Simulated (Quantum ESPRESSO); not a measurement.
Entries from a set of simulations; values are calculated unless marked as measured.

## O K-edge XANES of TiZnO3 (R-3)

The structure is trigonal, space group R-3 (No. 148). The conventional cell has a = 5.129 Å, b = 5.129 Å, c = 14.084 Å, α = 90.00°, β = 90.00°, γ = 120.00°. Zn has 6 O at 2.05 to 2.26 Å nearest. Nearest to Ti lie 6 O at 1.89 to 2.11 Å. Nearest to O lie 2 Ti at 1.89 to 2.11 Å and 2 Zn at 2.05 to 2.26 Å. Farther neighbours and most contacts between anions are not listed.

| Item | Value |
| --- | --- |
| method | X-ray absorption near-edge structure, plane-wave PAW LDA, one-electron final states by a Lanczos continued fraction (and 2 further levels or steps) |
| program | Quantum ESPRESSO 7.5 |
| settings of one run | absorber element O, edge K, core hole FCH, operator dipole, 6×6×6 k-mesh, broadening Lorentzian half width 0.4 eV, core width tabulated 0.1559 eV, cutoff 52 Ry, hole distance 5.129 Å |
| notes | The holes are only 5.1 Å apart, so the shape is probably not converged with cell size; no larger cell was run here. The structure is a computed Materials Project entry and may be a hypothetical form. |
| absorber and edge | O K, atom 5 of the ground-state input (counted from 1) |
| surroundings | 1 Ti at 1.89 Å, 1 Zn at 2.05 Å, 1 Ti at 2.11 Å and 1 Zn at 2.26 Å (4-fold, site symmetry 1) |
| highest intensity below 16 eV | 2.9 eV above the zero, height 1.84 |
| photon energy of the zero, with the added terms | 525.4 eV (raw 534.2 eV; LDA puts this hole about 4 eV below PBE, itself good to a few eV) |

The O K edge of atom 5, with 1 Ti at 1.89 Å, 1 Zn at 2.05 Å, 1 Ti at 2.11 Å and 1 Zn at 2.26 Å (4-fold, site symmetry 1), has its highest intensity of the first 16 eV at 2.9 eV above the zero, near 528 eV in photon energy (LDA puts this hole about 4 eV below PBE, itself good to a few eV), 1.8 times the mean level of the first 20 eV (Lorentzian half width 0.4 eV). With each curve scaled to its own mean, the area from −2 to 6 eV with the hole is 7.4 against 7.5, and the centre of weight from −1 to 20 eV moves by -0.0 eV (first and strongest maxima below 20 eV: 0.9 eV (1.45), 3.2 eV (1.90) and 4.4 eV (1.68) without the hole, 0.4 eV (1.31), 2.9 eV (1.84), 4.5 eV (1.51) and 11.6 eV (1.45) with it), a small effect on these measures.

Wall times in the study that this comes from, which may hold more runs than are used here (LDA, TiZnO3, 10 atoms), on shared hosts:

| program | run | k-mesh | cutoff | core hole | hardware | wall time |
| --- | --- | --- | --- | --- | --- | --- |
| Quantum ESPRESSO's pw.x | SCF | 6×6×6 | 52 Ry | – | 4 MPI ranks of Intel Xeon 6975P-C (Granite Rapids) | 2.3 min |
| Quantum ESPRESSO's xspectra.x | absorption spectrum | 5×5×5 | 52 Ry | – | 4 MPI ranks of Intel Xeon 6975P-C (Granite Rapids) | 2.3 min |
| Quantum ESPRESSO's xspectra.x | a stored spectrum broadened anew | 5×5×5 | 52 Ry | – | 1 thread of Intel Xeon 6975P-C (Granite Rapids) | 5.6 s |
| Quantum ESPRESSO's pw.x | SCF | 5×5×5 | 52 Ry | – | 4 MPI ranks of Intel Xeon 6975P-C (Granite Rapids) | 47 s |
| Quantum ESPRESSO's ld1.x | pseudopotential | – | – | FCH | 1 thread of Intel Xeon 6975P-C (Granite Rapids) | 0.74 s |
| Quantum ESPRESSO's pw.x | SCF | 5×5×5 | 52 Ry | FCH | 4 MPI ranks of Intel Xeon 6975P-C (Granite Rapids) | 99 s |
| Quantum ESPRESSO's xspectra.x | absorption spectrum | 6×6×6 | 52 Ry | FCH | 4 MPI ranks of Intel Xeon 6975P-C (Granite Rapids) | 3.4 min |
| Quantum ESPRESSO's xspectra.x | a stored spectrum broadened anew | 6×6×6 | 52 Ry | FCH | 1 thread of Intel Xeon 6975P-C (Granite Rapids) | 8 s |
| Quantum ESPRESSO's pw.x | SCF | 5×5×5 | 52 Ry | XCH | 4 MPI ranks of Intel Xeon 6975P-C (Granite Rapids) | 66 s |
| Quantum ESPRESSO's xspectra.x | absorption spectrum | 6×6×6 | 52 Ry | XCH | 4 MPI ranks of Intel Xeon 6975P-C (Granite Rapids) | 3.4 min |
| Quantum ESPRESSO's pw.x | SCF (altered settings) | 5×5×5 | 35 Ry | – | 4 MPI ranks of Intel Xeon 6975P-C (Granite Rapids) | 22 s |
| Quantum ESPRESSO's pw.x | SCF (altered settings) | 5×5×5 | 35 Ry | FCH | 4 MPI ranks of Intel Xeon 6975P-C (Granite Rapids) | 43 s |
| Quantum ESPRESSO's xspectra.x | absorption spectrum (altered settings) | 6×6×6 | 35 Ry | FCH | 4 MPI ranks of Intel Xeon 6975P-C (Granite Rapids) | 1.7 min |

Each time is that of one step. Some steps read the files of earlier runs, which need not all be listed here.

[Hosts, paths, dates, database ids (printed as entryN), source tags and the programs' standing remarks are cut or masked in the printed files.]

[Lists of maxima count a maximum above −3 eV only where it reaches 4 % of the highest in the window and stands out from its surroundings by 2 % of it (1.5 % where it reaches 55 %); shoulders and weaker maxima are passed over, and of the rest the first, up to two pre-edge ones and the few strongest are named.]
